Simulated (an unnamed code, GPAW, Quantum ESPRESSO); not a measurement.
# The (110) face of bcc Na (4-atom slab): surface electronic structure, part 5 of 6

Wanted: the bands by layer, the work function or ionisation potential, and valence spectra of the (110) face of bcc Na (4-atom slab).

unnamed code, Quantum ESPRESSO 7.5 and GPAW 26.7.0; DFT, PBE, plane-wave PAW, default files, scalar-relativistic (the session's first sound run).

So far, work function, upper face (eV): step 3 (relaxation, PBE) 2.84; step 4 (layer-resolved bands, DOS and potential, PBE) 2.83; step 6 (Quantum ESPRESSO: planar potential) 2.83.

### 8. Quantum ESPRESSO: bands

Level of this step: DFT, PBE, plane waves, ultrasoft GBRV pseudopotentials, scalar-relativistic (Quantum ESPRESSO).

The bands are solved at chosen points on the fixed potential, and their plane-wave coefficients give each state's share by layer.

The input, bands.in:

```
&control
  calculation = 'bands'
  prefix = 'pes'
  outdir = './tmp'
  pseudo_dir = './pp'
  verbosity = 'high'
/
&system
  ibrav = 0
  nat = 4
  ntyp = 1
  ecutwfc = 40.0
  ecutrho = 200.0
  occupations = 'smearing'
  nbnd = 28
  smearing = 'fd'
  degauss = 0.00367
/
&electrons
  conv_thr = 4e-09
  mixing_beta = 0.3
  electron_maxstep = 120
  mixing_mode = 'local-TF'
  diago_full_acc = .true.
/
ATOMIC_SPECIES
Na 22.9898 na_pbe_v1.5.uspp.F.UPF
CELL_PARAMETERS angstrom
 3.708320779 -0.000000000 0.000000000
 -4.944427705 3.496238359 0.000000000
 0.000000000 0.000000000 23.083493711
ATOMIC_POSITIONS crystal
Na 1.000000000 1.000000000 0.689820983
Na 1.000000000 0.500000000 0.565584336
Na 1.000000000 1.000000000 0.434415664
Na 1.000000000 0.500000000 0.310179017
K_POINTS crystal
40
 0.50000000 0.00000000 0.00000000 1
 0.45833333 0.00000000 0.00000000 1
 0.41666667 0.00000000 0.00000000 1
 0.37500000 0.00000000 0.00000000 1
 0.33333333 0.00000000 0.00000000 1
 0.29166667 0.00000000 0.00000000 1
 ! [... 32 more points ...]
 0.05000000 0.05000000 0.00000000 1
 0.02500000 0.02500000 0.00000000 1
```

Run with:

```sh
> OMP_NUM_THREADS=1 mpirun -n 8 pw.x -nk 8 -in bands.in > bands.out
```

What it wrote:

```text
[banner, memory and clock lines left out]
Program PWSCF v.7.5 starts

          URL

     Atomic positions and unit cell read from directory:
     ./tmp/pes.save/

     Message from routine setup:
     using ibrav=0 with symmetry is DISCOURAGED, use correct ibrav instead

     G-vector sticks info

     bravais-lattice index     =            0
     lattice parameter (alat)  =       7.0077  a.u.
     unit-cell volume          =    2019.6517 (a.u.)^3
     number of atoms/cell      =            4
     number of atomic types    =            1
     number of electrons       =        36.00
     number of Kohn-Sham states=           28
     kinetic-energy cutoff     =      40.0000  Ry
     charge density cutoff     =     200.0000  Ry
     Exchange-correlation=  SLA  PW   PBX  PBC
                           (   1   4   3   4   0   0   0)

     celldm(1)=   7.007711  celldm(2)=   0.000000  celldm(3)=   0.000000
     celldm(4)=   0.000000  celldm(5)=   0.000000  celldm(6)=   0.000000

     crystal axes: (cart. coord. in units of alat)
               a(1) = (   1.000000  -0.000000   0.000000 )
               a(2) = (  -1.333333   0.942809   0.000000 )
               a(3) = (   0.000000   0.000000   6.224783 )

     reciprocal axes: (cart. coord. in units 2 pi/alat)
               b(1) = (  1.000000  1.414214 -0.000000 )
               b(2) = (  0.000000  1.060660 -0.000000 )
               b(3) = ( -0.000000 -0.000000  0.160648 )

     PseudoPot. # 1 for Na read from file:
     ./pp/na_pbe_v1.5.uspp.F.UPF
     Pseudo is Ultrasoft, Zval =  9.0
     Generated by new atomic code, or converted to UPF format
     Using radial grid of  819 points,  5 beta functions with:
                l(1) =   0
                l(2) =   0
                l(3) =   1
                l(4) =   1
                l(5) =   2
     Q(r) pseudized with  8 coefficients,  rinner =    1.250   1.250   1.250
                                                       1.250   1.250

     atomic species   valence    mass     pseudopotential
     Na                9.00    22.98980     Na( 1.00)

      4 Sym. Ops., with inversion, found ( 2 have fractional translation)

                                    s                        frac. trans.

      isym =  1     identity

 cryst.   s( 1) = (     1          0          0      )
                  (     0          1          0      )
                  (     0          0          1      )

 cart.    s( 1) = (  1.0000000  0.0000000  0.0000000 )
                  (  0.0000000  1.0000000  0.0000000 )
                  (  0.0000000  0.0000000  1.0000000 )

      isym =  2     180 deg rotation - cart. axis [0,0,1]

 cryst.   s( 2) = (    -1          0          0      )
                  (     0         -1          0      )
                  (     0          0          1      )

 cart.    s( 2) = ( -1.0000000 -0.0000000  0.0000000 )
                  (  0.0000000 -1.0000000  0.0000000 )
                  (  0.0000000  0.0000000  1.0000000 )

      isym =  3     inversion

 cryst.   s( 3) = (    -1          0          0      )    f =(  0.0000000 )
                  (     0         -1          0      )       ( -0.5000000 )
                  (     0          0         -1      )       (  0.0000000 )

 cart.    s( 3) = ( -1.0000000 -0.0000000  0.0000000 )    f =(  0.6666667 )
                  (  0.0000000 -1.0000000  0.0000000 )       ( -0.4714045 )
                  (  0.0000000  0.0000000 -1.0000000 )       (  0.0000000 )

      isym =  4     inv. 180 deg rotation - cart. axis [0,0,1]

 cryst.   s( 4) = (     1          0          0      )    f =(  0.0000000 )
                  (     0          1          0      )       ( -0.5000000 )
                  (     0          0         -1      )       (  0.0000000 )

 cart.    s( 4) = (  1.0000000  0.0000000  0.0000000 )    f =(  0.6666667 )
                  (  0.0000000  1.0000000  0.0000000 )       ( -0.4714045 )
                  (  0.0000000  0.0000000 -1.0000000 )       (  0.0000000 )

   Cartesian axes

     site n.     atom                  positions (alat units)
         1        Na     tau(   1) = (  -0.3333333   0.9428090   4.2939862  )
         2        Na     tau(   2) = (   0.3333333   0.4714045   3.5206400  )
         3        Na     tau(   3) = (  -0.3333333   0.9428090   2.7041434  )
         4        Na     tau(   4) = (   0.3333333   0.4714045   1.9307972  )

   Crystallographic axes

     site n.     atom                  positions (cryst. coord.)
         1        Na     tau(   1) = (  1.0000000  1.0000000  0.6898210  )
         2        Na     tau(   2) = (  1.0000000  0.5000000  0.5655843  )
         3        Na     tau(   3) = (  1.0000000  1.0000000  0.4344157  )
         4        Na     tau(   4) = (  1.0000000  0.5000000  0.3101790  )

     number of k points=    40  Fermi-Dirac smearing, width (Ry)=  0.0037
                       cart. coord. in units 2pi/alat
        k(    1) = (   0.5000000   0.7071068   0.0000000), wk =   0.0500000
        k(    2) = (   0.4583333   0.6481812   0.0000000), wk =   0.0500000
        k(    3) = (   0.4166667   0.5892557   0.0000000), wk =   0.0500000
        k(    4) = (   0.3750000   0.5303301   0.0000000), wk =   0.0500000
        k(    5) = (   0.3333333   0.4714045   0.0000000), wk =   0.0500000
        k(    6) = (   0.2916667   0.4124790   0.0000000), wk =   0.0500000
        k(    7) = (   0.2500000   0.3535534   0.0000000), wk =   0.0500000
        k(    8) = (   0.2083333   0.2946278   0.0000000), wk =   0.0500000
        k(    9) = (   0.1666667   0.2357023   0.0000000), wk =   0.0500000
        k(   10) = (   0.1250000   0.1767767   0.0000000), wk =   0.0500000
        k(   11) = (   0.0833333   0.1178511   0.0000000), wk =   0.0500000
        k(   12) = (   0.0416667   0.0589256   0.0000000), wk =   0.0500000
        k(   13) = (   0.0000000   0.0000000   0.0000000), wk =   0.0500000
        k(   14) = (   0.0000000   0.0662913   0.0000000), wk =   0.0500000
        k(   15) = (   0.0000000   0.1325825   0.0000000), wk =   0.0500000
        k(   16) = (   0.0000000   0.1988738   0.0000000), wk =   0.0500000
[...]
cryst. coord.
[...]
k(   33) = (   0.2000000   0.2000000   0.0000000), wk =   0.0500000
        k(   34) = (   0.1750000   0.1750000   0.0000000), wk =   0.0500000
        k(   35) = (   0.1500000   0.1500000   0.0000000), wk =   0.0500000
        k(   36) = (   0.1250000   0.1250000   0.0000000), wk =   0.0500000
        k(   37) = (   0.1000000   0.1000000   0.0000000), wk =   0.0500000
        k(   38) = (   0.0750000   0.0750000   0.0000000), wk =   0.0500000
        k(   39) = (   0.0500000   0.0500000   0.0000000), wk =   0.0500000
        k(   40) = (   0.0250000   0.0250000   0.0000000), wk =   0.0500000

     Dense  grid:    96479 G-vectors     FFT dimensions: (  32,  54, 200)

     Smooth grid:    68857 G-vectors     FFT dimensions: (  30,  48, 180)

     The potential is recalculated from file :
     ./tmp/pes.save/charge-density

     negative rho (up, down):  3.018E-08 0.000E+00
     Starting wfcs are   20 randomized atomic wfcs +    8 random wfcs

     Band Structure Calculation
     Davidson diagonalization with overlap

     Computing kpt #:     1  of     5 on this pool

     Computing kpt #:     2  of     5 on this pool

     Computing kpt #:     3  of     5 on this pool

     Computing kpt #:     4  of     5 on this pool

     Computing kpt #:     5  of     5 on this pool

     ethr =  1.11E-11,  avg # of iterations = 53.4

     End of band structure calculation

          k = 0.5000 0.7071 0.0000 (  8680 PWs)   bands (ev):

   -53.7986 -53.7986 -53.5931 -53.5925 -25.7280 -25.7280 -25.7279 -25.7279
   -25.7163 -25.7163 -25.5288 -25.5249 -25.5220 -25.5167 -25.5164 -25.5061
     0.2811   0.7301   0.7515   1.2714   1.6952   2.2091   2.8748   3.2253
     4.0494   4.2347   4.2395   4.5676

          k = 0.4583 0.6482 0.0000 (  8660 PWs)   bands (ev):

   -53.7986 -53.7986 -53.5931 -53.5926 -25.7280 -25.7280 -25.7275 -25.7275
   -25.7164 -25.7164 -25.5283 -25.5245 -25.5221 -25.5179 -25.5152 -25.5062
     0.3334   0.7861   0.8039   1.3233   1.7480   2.2325   2.8941   2.9280
     3.7065   3.7898   4.1063   4.2960

          k = 0.4167 0.5893 0.0000 (  8658 PWs)   bands (ev):

   -53.7987 -53.7987 -53.5932 -53.5926 -25.7281 -25.7281 -25.7262 -25.7262
   -25.7167 -25.7167 -25.5269 -25.5233 -25.5224 -25.5192 -25.5139 -25.5067
     0.4906   0.9516   0.9613   1.4694   1.9065   1.9501   2.1343   2.9639
     3.0874   3.6089   3.7702   4.2769

          k = 0.3750 0.5303 0.0000 (  8668 PWs)   bands (ev):

   -53.7987 -53.7987 -53.5932 -53.5928 -25.7283 -25.7283 -25.7241 -25.7241
   -25.7169 -25.7169 -25.5246 -25.5226 -25.5214 -25.5203 -25.5126 -25.5074
     0.7528   0.9568   1.2130   1.2239   1.4181   1.6496   2.1709   2.7061
     2.9436   3.3531   3.7558   4.0002

          k = 0.3333 0.4714 0.0000 (  8692 PWs)   bands (ev):

   -53.7989 -53.7989 -53.5932 -53.5930 -25.7286 -25.7286 -25.7215 -25.7215
   -25.7169 -25.7169 -25.5226 -25.5217 -25.5210 -25.5189 -25.5114 -25.5084
     0.0375   0.5328   1.1206   1.3808   1.5460   1.5921   2.4335   2.5416
     2.8818   3.2875   3.6972   3.7254

          k = 0.2917 0.4125 0.0000 (  8660 PWs)   bands (ev):

   -53.7990 -53.7990 -53.5933 -53.5932 -25.7290 -25.7290 -25.7184 -25.7184
[...]
2.9076   3.0189   3.7589   4.2043

          k = 0.2500 0.3536 0.0000 (  8640 PWs)   bands (ev):

[...]
3.3480   3.6032   3.9507   4.0519

          k = 0.2083 0.2946 0.0000 (  8646 PWs)   bands (ev):

[...]
3.3535   3.8847   4.0149   4.2950

          k = 0.1667 0.2357 0.0000 (  8604 PWs)   bands (ev):

[...]
4.0246   4.1327   4.1635   4.8876

          k = 0.1250 0.1768 0.0000 (  8634 PWs)   bands (ev):

[...]
3.8817   4.5627   5.0357   5.6118

          k = 0.0833 0.1179 0.0000 (  8590 PWs)   bands (ev):

[...]
3.6269   5.5689   5.7548   5.8731

          k = 0.0417 0.0589 0.0000 (  8567 PWs)   bands (ev):

[...]
3.4672   5.6625   5.7342   6.6577

          k = 0.0000 0.0000 0.0000 (  8581 PWs)   bands (ev):

[...]
3.4133   5.6217   5.6843   7.4997

          k = 0.0000 0.0663 0.0000 (  8587 PWs)   bands (ev):

[...]
3.4590   5.6574   5.7268   6.7466

          k = 0.0000 0.1326 0.0000 (  8588 PWs)   bands (ev):

[...]
3.5943   5.5774   5.6800   5.8586

          k = 0.0000 0.1989 0.0000 (  8590 PWs)   bands (ev):

[...]
3.8021   4.4611   4.8512   5.7012

[...]
k = 0.2000 0.4950 0.0000 (  8674 PWs)   bands (ev):

[...]
3.2101   3.5296   3.9927   4.0657

          k = 0.1750 0.4331 0.0000 (  8656 PWs)   bands (ev):

[...]
3.5700   3.6715   4.2043   4.4213

          k = 0.1500 0.3712 0.0000 (  8645 PWs)   bands (ev):

[...]
3.3155   3.7046   4.3875   4.4261

          k = 0.1250 0.3094 0.0000 (  8627 PWs)   bands (ev):

[...]
3.2368   4.0797   4.3705   4.5322

          k = 0.1000 0.2475 0.0000 (  8612 PWs)   bands (ev):

[...]
3.9111   4.0835   4.3005   4.9983

          k = 0.0750 0.1856 0.0000 (  8606 PWs)   bands (ev):

[...]
-25.7054 -25.7054 -25.5213 -25.5154 -25.5093 -25.5073 -25.5048 -25.5043
    -3.1453  -2.6176  -1.6289  -0.4355   0.6521   2.0259   2.4075   3.6932
     3.8139   4.6318   5.0561   5.8843

          k = 0.0500 0.1237 0.0000 (  8575 PWs)   bands (ev):

   -53.7998 -53.7998 -53.5944 -53.5937 -25.7316 -25.7316 -25.7075 -25.7075
   -25.7042 -25.7042 -25.5218 -25.5134 -25.5076 -25.5073 -25.5032 -25.5030
    -3.3947  -2.8652  -1.8735  -0.6764   0.4212   1.7945   2.1678   3.4810
     3.5963   5.6575   5.7218   5.8549

          k = 0.0250 0.0619 0.0000 (  8576 PWs)   bands (ev):

   -53.7999 -53.7999 -53.5945 -53.5938 -25.7319 -25.7319 -25.7062 -25.7062
   -25.7033 -25.7033 -25.5222 -25.5118 -25.5077 -25.5065 -25.5021 -25.5021
    -3.5449  -3.0143  -2.0207  -0.8216   0.2827   1.6529   2.0238   3.3459
     3.4594   5.6569   5.7271   6.7333

     XML data file, pseudopotentials, collected wavefunctions

```

A(k,E), total over k along the path and E. Zero: Fermi level.

Ten even steps from '0' (0.00 eV⁻¹) to '9' (4.20 eV⁻¹), each cell a mean:
```
483623434442836523433434445335
569520344027154110346402442163
589221000133734113244120000335
865222101314142330253213013132
412111232125662002265111331226
000312000312842442242221002225
000320333023342002413212332123
000122000224014444202220000231
000132313231002442000413123230
000032131230000000000230220410
000003312410000000000033114200
000002443200000000000013443000
000000232000000000000001330000
000000000000000000000000000000
000000000000000000000000000000
000000000000000000000000000000
000000000000000000000000000000
000000000000000000000000000000
000000000000000000000000000000
000000000000000000000000000000
000000000000000000000000000000
000000000000000000000000000000
```
Columns: k along the path (Å⁻¹) from 0 to 5.53 (not evenly spaced); rows upwards: E (eV) from -7.7 to 2.86.

Peaks of A(k,E) at the labelled points: for each region the eleven nearest the zero at most, each over 6 % of that point's highest, and the highest may be left out; weight and spread sum the levels within three half widths or 0.3 eV, so near peaks share levels. Peaks of the spectral function, the first 40 of 72 rows:

| point | weight on | E (eV) | A (1/eV) | weight near the peak | rms spread of levels (eV) |
| --- | --- | --- | --- | --- | --- |
| (½,0) | total | 0.84 | 4.247 | 1 | 0 |
| (½,0) | total | 1.3 | 8.023 | 2 | 0.011 |
| (½,0) | total | 1.82 | 4.354 | 1 | 0 |
| (½,0) | total | 2.24 | 4.273 | 1 | 0 |
| (½,0) | total | 2.76 | 4.212 | 1 | 0 |
| (½,0) | top | 0.84 | 0.704 | 0.159 | 0 |
| (½,0) | top | 1.3 | 1.975 | 0.488 | 0.01 |
| (½,0) | top | 1.82 | 1.424 | 0.332 | 0 |
| (½,0) | top | 2.24 | 1.329 | 0.312 | 0 |
| (½,0) | top | 2.76 | 1.338 | 0.319 | 0 |
| (½,0) | middle | 0.84 | 1.533 | 0.371 | 0 |
| (½,0) | middle | 1.28 | 1.808 | 0.443 | 0.007 |
| (½,0) | middle | 1.82 | 0.304 | 0.05 | 0 |
| (½,0) | middle | 2.24 | 1.408 | 0.343 | 0 |
| (½,0) | middle | 2.76 | 1.339 | 0.323 | 0 |
| Γ | total | -3.04 | 4.083 | 1 | 0 |
| Γ | total | -2.52 | 4.062 | 1 | 0 |
| Γ | total | -1.52 | 4.039 | 1 | 0 |
| Γ | total | -0.32 | 4.032 | 1 | 0 |
| Γ | total | 0.78 | 3.985 | 1 | 0 |
| Γ | total | 2.16 | 4.194 | 1 | 0 |
| Γ | total | 2.52 | 4.162 | 1 | 0 |
| Γ | top | -3.04 | 0.661 | 0.157 | 0 |
| Γ | top | -2.52 | 1.361 | 0.339 | 0 |
| Γ | top | -1.52 | 1.284 | 0.318 | 0 |
| Γ | top | -0.32 | 1.23 | 0.305 | 0 |
| Γ | top | 0.78 | 1.326 | 0.334 | 0 |
| Γ | top | 2.16 | 1.24 | 0.304 | 0 |
| Γ | top | 2.52 | 0.512 | 0.113 | 0 |
| Γ | middle | -3.04 | 1.513 | 0.378 | 0 |
| Γ | middle | -2.52 | 0.241 | 0.05 | 0 |
| Γ | middle | -1.52 | 1.32 | 0.33 | 0 |
| Γ | middle | -0.32 | 0.493 | 0.121 | 0 |
| Γ | middle | 0.78 | 0.635 | 0.16 | 0 |
| Γ | middle | 2.16 | 0.534 | 0.132 | 0 |
| Γ | middle | 2.52 | 0.156 | 0.032 | 0 |
| (0,½) | total | 0.04 | 8.17 | 2 | 0 |
| (0,½) | total | 0.52 | 8.153 | 2 | 0 |
| (0,½) | total | 1.58 | 8.072 | 2 | 0 |
| (0,½) | total | 2.74 | 8.043 | 2 | 0 |

Levels are drawn here with a half width of 0.08 eV, so heights of A(k,E) don't compare between steps with other widths.

[end of part 5 of 6]

[Logs are printed without paths, hosts, clocks, repeated set-up lines and the standing remarks that a program may print on its own settings, such as how far it seeks lower states.]

[Hosts, paths, dates, database ids (printed as entryN), source tags and the programs' standing remarks are cut or masked in the printed files.]

[Maps of the electrostatic potential energy from the unnamed code leave out the sawtooth potential of an applied field or a dipole correction, so their vacuum need not be flat; work functions include it.]
